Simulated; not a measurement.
# MnClF (model structure): convergence and level of theory in optics

How far do the settings move the optical read-outs of MnClF (model structure)? The cell was made here by substitution or stacking, whether or not such a phase is known.

Method: DFT, PBE+U, plane-wave PAW, default files, scalar-relativistic, independent-particle optical response without local fields.

### 1. The structure

The cell holds 3 atoms: 1 Mn, 1 Cl and 1 F. Cell: a = 3.251 Å, b = 3.251 Å, c = 28.936 Å, α = 90.0°, β = 90.0°, γ = 60.0°. The Cl of the upper face replaced by F in a single layer of MnCl2. Vacuum lies along c. The height across the vacuum is the one that the program set for its solve, not the one typed.

### 2. Relaxation

The structure was built or cut out here, so it is relaxed before any spectrum is computed.

This step: DFT, PBE+U, plane-wave PAW, default files, scalar-relativistic, relaxation.

File input.yaml:

```yaml
crystal:
  lattice:
    - [3.25077259, 0.0, 0.0]
    - [1.6253863, 2.81525165, 0.0]
    - [0.0, 0.0, 18.91166667]
  atoms:
    - { symbol: Mn, position: [0.66666667, 0.66666667, 0.5], spin: 4.0 }
    - { symbol: Cl, position: [0.33333333, 0.33333333, 0.43210886] }
    - { symbol: F, position: [0.0, 0.0, 0.56789114] }
  periodic: [true, true, false]
magnetization:
  spin_polarized: true
kpoints:
  mp_grid: { grid: [9, 9, 1] }
scf:
  occupations: { method: fermi_dirac, width: 0.05 }
hamiltonian:
  xc: pbe
  pseudopotentials: { kind: paw }
  hubbard: [{ species: Mn, l: d, u_eff: 3.9 }]
output:
  forces: true
  stress: true
relax:
  f_tol: 0.02
  max_steps: 50
  cell: {}
```

Launch:

```bash
$ dft run input.yaml --threads 4 --pin off --max-ram 8192MiB --backend cpu --events-out ev --progress --plain --runs-dir out
```

Numbers of over 12 decimals in the logs are rounded to 6 here.

Log:

```text
[...]
cell:  # Å, volume = 316.3371 Å³
    - [3.552978, -3.155115675803212e-9, 0]
    - [1.776489, 3.076969, 0]
    - [0, 0, 28.935738]
  atoms:
    - { symbol: Mn, position: [0.666667, 0.666667, 0.333525] }
    - { symbol: Cl, position: [0.333333, 0.333333, 0.282293] }
    - { symbol: F, position: [3.100022223568281e-18, 2.5161480438379497e-18, 0.364544] }
[key lines of the parts left out:]
SCF converged after 9 iterations
Magnetization: 5.0000 μB (17.0000 up, 12.0000 down)
Free energy (F): -5788.282677 eV
Fermi energy:    -5.206165 eV
P = ½ c Tr σ = 0.0101 N/m
```

The job ended after 13 s (4 threads of AMD EPYC 9R45, shared host; peak memory 0.75 GiB; 48 s of CPU time).

With the open boundary the program solves in a cell lengthened to 28.9 Å along the normal; volumes below are of that cell.

Step by step:

```
step  energy less that of the first step (eV)  largest force component (eV/Å)  volume (Å³)
   1                                   0.0000                          4.5117       264.81
   2                                  -0.7935                          1.4411       291.25
   3                                  -0.9427                          0.3345       302.51
   4                                  -0.9532                          0.0680       309.77
   5                                  -0.9538                          0.0073       309.03
  6*                                  -0.9941                          0.0051       309.03
   7                                  -0.9976                          0.0116       314.30
   8                                  -0.9974                          0.0028       316.34
  9*                                  -0.9997                          0.0024       316.34
  9*                                  -0.9997                          0.0024       316.34
```

Relaxation steps marked * repeat the geometry before them on a plane-wave basis chosen anew for their cell, so energy and pressure can jump there.

The run keeps the 6 symmetry operations that it works with, so distortions that break them were not tested.

```csv
cell as run,before,after,change
a (Å),3.251,3.553,+9.3 %
b (Å),3.251,3.553,+9.3 %
```

The atoms that moved most (Å, along periodic axes as changes of fractional coordinates times the final cell, across vacuum about the mean position):

```
atom     dx     dy      dz  length
 Mn1  0.000  0.000   0.195   0.195
  F3  0.000  0.000  -0.191   0.191
```

Final coordinates:

```cif
data_structure
_symmetry_space_group_name_H-M 'P 1'
_symmetry_Int_Tables_number 1
_cell_length_a 3.5530
_cell_length_b 3.5530
_cell_length_c 28.9357
_cell_angle_alpha 90.000
_cell_angle_beta 90.000
_cell_angle_gamma 60.000
_cell_volume 316.34
loop_
_atom_site_label
_atom_site_type_symbol
_atom_site_fract_x
_atom_site_fract_y
_atom_site_fract_z
_atom_site_occupancy
Mn1 Mn 0.66667 0.66667 0.33352 1
Cl2 Cl 0.33333 0.33333 0.28229 1
F3 F 0.00000 0.00000 0.36454 1
```

The relaxation ends with a largest force component of 0.0024 eV/Å.

### 3. Spectrum

The spectrum is a sum over vertical transitions between filled and empty bands at the fixed density, so many empty bands are needed.

This step: DFT, PBE+U, plane-wave PAW, default files, scalar-relativistic, independent-particle optical response without local fields.

input.yaml, the sections that differ from step 2:

```yaml
crystal:
  lattice:
    - [3.5529778026, -3.2e-09, 0.0]
    - [1.776488904, 3.0769690346, 0.0]
    - [0.0, 0.0, 28.9357384381]
  atoms:
    - { symbol: Mn, position: [0.6666666667, 0.6666666667, 0.3335248097], spin: 4.0 }
    - { symbol: Cl, position: [0.3333333333, 0.3333333333, 0.2822929623] }
    - { symbol: F, position: [0.0, 0.0, 0.3645442832] }
  periodic: [true, true, false]
scf:
  occupations: { method: gaussian, width: 0.02 }
output:
  optics:
    e_range: [0, 12]
    de: 0.05
    sigma: 0.1
    nscf_kmesh: { grid: [15, 15, 1] }
    bands: { spectra_wanted_up_to: 12 }
# magnetization, kpoints, hamiltonian: as in step 2
# relax: removed
```

Log:

```text
[...]
Crystal: 3 atoms, lattice volume = 316.337 Å³
Basis set: ecut = 420 eV, 6103 PW (Γ)
Bands: 21, of which v1, the nominal top of the filled ones, is band 15 counted from 1 (14 counted from 0)
[...]
k-points: 12 of 81 (time reversal used)
[...]
SCF 1 converged in 16 iterations: F = -5788.282727 eV  dr2 = 2.79e-12
[...]
SCF converged after 16 iterations
Magnetization: 5.0000 μB (17.0000 up, 12.0000 down)
[...]
Free energy (F): -5788.282727 eV
[...]
Fermi energy:    -5.242091 eV
[...]
(head of the table of spectra)
# eps_inf(xx yy zz) = 1.400472 1.400472 1.358711
# eps_inf_bands = all
# eps_inf_summed_bands(xx yy zz) = 1.368142 1.368142 1.326718
# eps_inf_completed(xx yy zz) = 1.400472 1.400472 1.358711
# k_sum = mesh_cells
# eps2_relative_error = 0.0006
# eps_inf_relative_error = 0.0060
# f_sum_n_eff(xx yy zz) = 11.312915 11.312915 11.203859 of n_electrons = 29.000000
# f_sum_n_eff_momentum_only(xx yy zz) = 10.482319 10.482319 10.454698
# n_bands = 46
# n_bands_set_by = photon_energy
# valid_up_to_ev = 16.106979
# evaluated_top_ev = 102.150000
# all_electron_strengths = true
# band_completion = completed
# lanczos_steps = 9
# wanted_up_to_ev = 12.000000
# change_inside_cells = 0.0007 (estimated)
```

The job ended after 23 s (4 threads; peak memory 1.5 GiB; 87 s of CPU time).

Numbers from this step:

```
magnetization                                         : 5.000 μB
absolute magnetization                                : 5.001 μB
site moments                                          : 4.316, 0.06498, 0.05993 μB
static polarisability along x                         : 0.9221 Å
onset (0.5 % absorbance, or the direct gap if higher) : 5.145 eV
strongest absorbance peak                             : 9.440 eV
peak absorbance                                       : 9.996 %
least direct gap on the mesh                          : 3.348 eV
bands summed                                          : 46
spectra valid up to                                   : 16.11 eV
program's estimate of the k-sum error in Im epsilon   : 0.06 %
electrons in the f-sum                                : 11.31
```

The absorbance of the free sheet, E ∥ x or y has structure finer than the step of the table below, so its rows give means over 0.25 eV, whole bins alone (the curve runs from 0 to 12 eV). Peaks (eV: height): 6.800: 7.64, 7.550: 8.13, 8.100: 6.84, 8.950: 8.81, 9.450: 9.98, 10.600: 9.03, 11.800: 9.47.

The absorbance of the free sheet, E ∥ x or y by photon energy; means over each step:

photon energy (eV), absorbance of the free sheet, E ∥ x or y (%) and a bar:
```
     3.00       0.00 
     3.25       0.00 
     3.50       0.03 
     3.75       0.05 
     4.00       0.06 
     4.25       0.08 
     4.50       0.09 
     4.75       0.11 
     5.00       0.22 #
     5.25       0.60 ##
     5.50       1.38 #####
     5.75       3.23 ###########
     6.00       3.80 #############
     6.25       3.35 ###########
     6.50       4.25 ##############
     6.75       6.95 #######################
     7.00       6.20 #####################
     7.25       4.91 ################
     7.50       6.97 #######################
     7.75       6.58 ######################
     8.00       6.09 ####################
     8.25       5.95 ####################
     8.50       6.42 #####################
     8.75       8.38 ############################
     9.00       8.50 ############################
     9.25       7.58 #########################
     9.50       8.99 ##############################
     9.75       7.65 ##########################
    10.00       7.26 ########################
    10.25       8.10 ###########################
    10.50       8.50 ############################
    10.75       8.26 ############################
    11.00       7.72 ##########################
    11.25       7.16 ########################
    11.50       7.36 #########################
    11.75       8.93 ##############################
```

### 4. Functional LDA

Another local or semilocal functional on the same cell shows how much of the result is the choice of functional.

This step: DFT, LDA+U, plane-wave PAW, default files, scalar-relativistic, independent-particle optical response without local fields.

Edit input.yaml of step 3 so:

```diff
@@ -17,3 +17,3 @@
 hamiltonian:
-  xc: pbe
+  xc: lda
   pseudopotentials: { kind: paw }
```

Log:

```text
[...]
Crystal: 3 atoms, lattice volume = 316.337 Å³
Basis set: ecut = 420 eV, 6103 PW (Γ)
Bands: 21, of which v1, the nominal top of the filled ones, is band 15 counted from 1 (14 counted from 0)
[...]
k-points: 12 of 81 (time reversal used)
[...]
SCF 1 converged in 17 iterations: F = -5679.633135 eV  dr2 = 1.46e-13
[...]
SCF converged after 17 iterations
Magnetization: 5.0000 μB (17.0000 up, 12.0000 down)
[...]
Free energy (F): -5679.633135 eV
[...]
Fermi energy:    -5.552410 eV
[...]
(head of the table of spectra)
# eps_inf(xx yy zz) = 1.426791 1.426791 1.373996
# eps_inf_bands = all
# eps_inf_summed_bands(xx yy zz) = 1.395344 1.395344 1.342862
# eps_inf_completed(xx yy zz) = 1.426791 1.426791 1.373996
# k_sum = mesh_cells
# eps2_relative_error = 0.0006
# eps_inf_relative_error = 0.0057
# f_sum_n_eff(xx yy zz) = 11.458109 11.458109 11.341304 of n_electrons = 29.000000
# f_sum_n_eff_momentum_only(xx yy zz) = 10.703682 10.703682 10.663201
# n_bands = 46
# n_bands_set_by = photon_energy
# valid_up_to_ev = 16.240238
# evaluated_top_ev = 101.550000
# all_electron_strengths = true
# band_completion = completed
# lanczos_steps = 9
# wanted_up_to_ev = 12.000000
# change_inside_cells = 0.0007 (estimated)
```

Wall time 23 s (4 threads); peak memory 1.5 GiB; 89 s of CPU time.

This step gave:

```
absolute magnetization                                : 5.000 μB
site moments                                          : 4.290, 0.07255, 0.06366 μB
static polarisability along x                         : 0.9827 Å
onset (0.5 % absorbance, or the direct gap if higher) : 4.847 eV
strongest absorbance peak                             : 9.211 eV
peak absorbance                                       : 10.06 %
least direct gap on the mesh                          : 3.188 eV
spectra valid up to                                   : 16.24 eV
electrons in the f-sum                                : 11.46
```

The absorbance of the free sheet has structure finer than the step of the table below, so its rows give means over 0.25 eV, whole bins alone (the curve runs from 0 to 12 eV). Peaks (eV: height): base run 6.800: 7.64, 7.550: 8.13, 8.100: 6.84, 8.950: 8.81, 9.450: 9.98, 10.600: 9.03, 11.800: 9.47; functional LDA 6.550: 7.91, 7.450: 8.42, 8.750: 9.18, 9.200: 10.0, 9.700: 8.32, 10.400: 9.21, 11.600: 9.22.

The runs together. Table of absorbance of the free sheet by photon energy; means over each step:

```csv
photon energy (eV),base run (%),functional LDA (%)
3.00,0,8.9e-4
3.25,0.00432,0.0214
3.50,0.0289,0.0430
3.75,0.0459,0.0584
4.00,0.0606,0.0733
4.25,0.0750,0.0884
4.50,0.0899,0.105
4.75,0.106,0.271
5.00,0.217,0.721
5.25,0.598,1.66
5.50,1.38,3.89
5.75,3.23,3.14
6.00,3.80,3.04
6.25,3.35,4.64
6.50,4.25,7.12
6.75,6.95,6.66
7.00,6.20,4.89
7.25,4.91,6.08
7.50,6.97,7.70
7.75,6.58,6.52
8.00,6.09,6.00
8.25,5.95,6.05
8.50,6.42,8.29
8.75,8.38,8.87
9.00,8.50,7.70
9.25,7.58,9.38
9.50,8.99,7.48
9.75,7.65,7.63
10.00,7.26,6.96
10.25,8.10,8.36
10.50,8.50,8.77
10.75,8.26,7.95
11.00,7.72,7.26
11.25,7.16,7.08
11.50,7.36,8.35
11.75,8.93,8.30
```

The static polarisability goes from 0.922 to 0.983 Å, the least direct gap goes from 3.35 to 3.19 eV, the onset goes from 5.15 to 4.85 eV and the strongest peak goes from 9.44 to 9.21 eV, at about the same cost.

### 5. Scissors of 1 eV

A scissors shift moves all empty bands up rigidly, as a cheap stand-in for the quasiparticle correction.

This step: DFT, PBE+U, plane-wave PAW, default files, scalar-relativistic, independent-particle optical response without local fields.

Edit input.yaml of step 4 so:

```diff
@@ -17,3 +17,3 @@
 hamiltonian:
-  xc: lda
+  xc: pbe
   pseudopotentials: { kind: paw }
@@ -25,2 +25,3 @@
     sigma: 0.1
+    scissors: 1.0
     nscf_kmesh: { grid: [15, 15, 1] }
```

Log:

```text
[...]
Crystal: 3 atoms, lattice volume = 316.337 Å³
Basis set: ecut = 420 eV, 6103 PW (Γ)
Bands: 21, of which v1, the nominal top of the filled ones, is band 15 counted from 1 (14 counted from 0)
[...]
k-points: 12 of 81 (time reversal used)
[...]
SCF 1 converged in 16 iterations: F = -5788.282727 eV  dr2 = 2.79e-12
[...]
SCF converged after 16 iterations
Magnetization: 5.0000 μB (17.0000 up, 12.0000 down)
[...]
Free energy (F): -5788.282727 eV
[...]
Fermi energy:    -5.242091 eV
[...]
(head of the table of spectra)
# eps_inf(xx yy zz) = 1.362763 1.362763 1.326737
# eps_inf_bands = all
# eps_inf_summed_bands(xx yy zz) = 1.327699 1.327699 1.292090
# eps_inf_completed(xx yy zz) = 1.362763 1.362763 1.326737
# k_sum = mesh_cells
# eps2_relative_error = 0.0006
# eps_inf_relative_error = 0.0067
# f_sum_n_eff(xx yy zz) = 10.950721 10.950721 10.838266 of n_electrons = 29.000000
# f_sum_n_eff_momentum_only(xx yy zz) = 10.057226 10.057226 10.052488
# n_bands = 42
# n_bands_set_by = photon_energy
# valid_up_to_ev = 15.973796
# evaluated_top_ev = 101.300000
# all_electron_strengths = true
# band_completion = completed
# lanczos_steps = 9
# wanted_up_to_ev = 12.000000
# change_inside_cells = 0.0008 (estimated)
```

Run time: 22 s. Hardware: 4 threads; peak memory 1.5 GiB.

This step gave:

```
absolute magnetization                                : 5.001 μB
site moments                                          : 4.316, 0.06498, 0.05993 μB
static polarisability along x                         : 0.8353 Å
onset (0.5 % absorbance, or the direct gap if higher) : 6.113 eV
strongest absorbance peak                             : 10.44 eV
peak absorbance                                       : 10.93 %
least direct gap on the mesh                          : 4.348 eV
bands summed                                          : 42
spectra valid up to                                   : 15.97 eV
electrons in the f-sum                                : 10.95
```

The absorbance of the free sheet has structure finer than the step of the table below, so its rows give means over 0.25 eV, whole bins alone (the curve runs from 0 to 12 eV). Peaks (eV: height): base run 6.800: 7.64, 7.550: 8.13, 8.100: 6.84, 8.950: 8.81, 9.450: 9.98, 10.600: 9.03, 11.800: 9.47; scissors of 1 eV 7.800: 8.67, 8.550: 9.10, 9.100: 7.62, 9.950: 9.69, 10.450: 10.9, 11.600: 9.79.

The runs together. Absorbance of the free sheet against photon energy; means over each step:

| photon energy (eV) | base run (%) | scissors of 1 eV (%) |
| --- | --- | --- |
| 3.00 | 0 | 0 |
| 3.25 | 0.00432 | 0 |
| 3.50 | 0.0289 | 0 |
| 3.75 | 0.0459 | 0 |
| 4.00 | 0.0606 | 0 |
| 4.25 | 0.0750 | 0.00561 |
| 4.50 | 0.0899 | 0.0371 |
| 4.75 | 0.106 | 0.0581 |
| 5.00 | 0.217 | 0.0757 |
| 5.25 | 0.598 | 0.0926 |
| 5.50 | 1.38 | 0.110 |
| 5.75 | 3.23 | 0.128 |
| 6.00 | 3.80 | 0.259 |
| 6.25 | 3.35 | 0.711 |
| 6.50 | 4.25 | 1.62 |
| 6.75 | 6.95 | 3.77 |
| 7.00 | 6.20 | 4.41 |
| 7.25 | 4.91 | 3.86 |
| 7.50 | 6.97 | 4.87 |
| 7.75 | 6.58 | 7.89 |
| 8.00 | 6.09 | 7.02 |
| 8.25 | 5.95 | 5.55 |
| 8.50 | 6.42 | 7.81 |
| 8.75 | 8.38 | 7.36 |
| 9.00 | 8.50 | 6.80 |
| 9.25 | 7.58 | 6.63 |
| 9.50 | 8.99 | 7.12 |
| 9.75 | 7.65 | 9.24 |
| 10.00 | 7.26 | 9.35 |
| 10.25 | 8.10 | 8.33 |
| 10.50 | 8.50 | 9.84 |
| 10.75 | 8.26 | 8.36 |
| 11.00 | 7.72 | 7.92 |
| 11.25 | 7.16 | 8.82 |
| 11.50 | 7.36 | 9.24 |
| 11.75 | 8.93 | 8.96 |

The static polarisability goes from 0.922 to 0.835 Å, the least direct gap goes from 3.35 to 4.35 eV, the onset goes from 5.15 to 6.11 eV and the strongest peak goes from 9.44 to 10.4 eV, at about the same cost.

(Part 1 of 2 ends here.)

[Logs are printed without paths, hosts, clocks, repeated set-up lines and the standing remarks that a program may print on its own settings, such as how far it seeks lower states.]

[Hosts, paths, dates, database ids (printed as entryN), source tags and the programs' standing remarks are cut or masked in the printed files.]
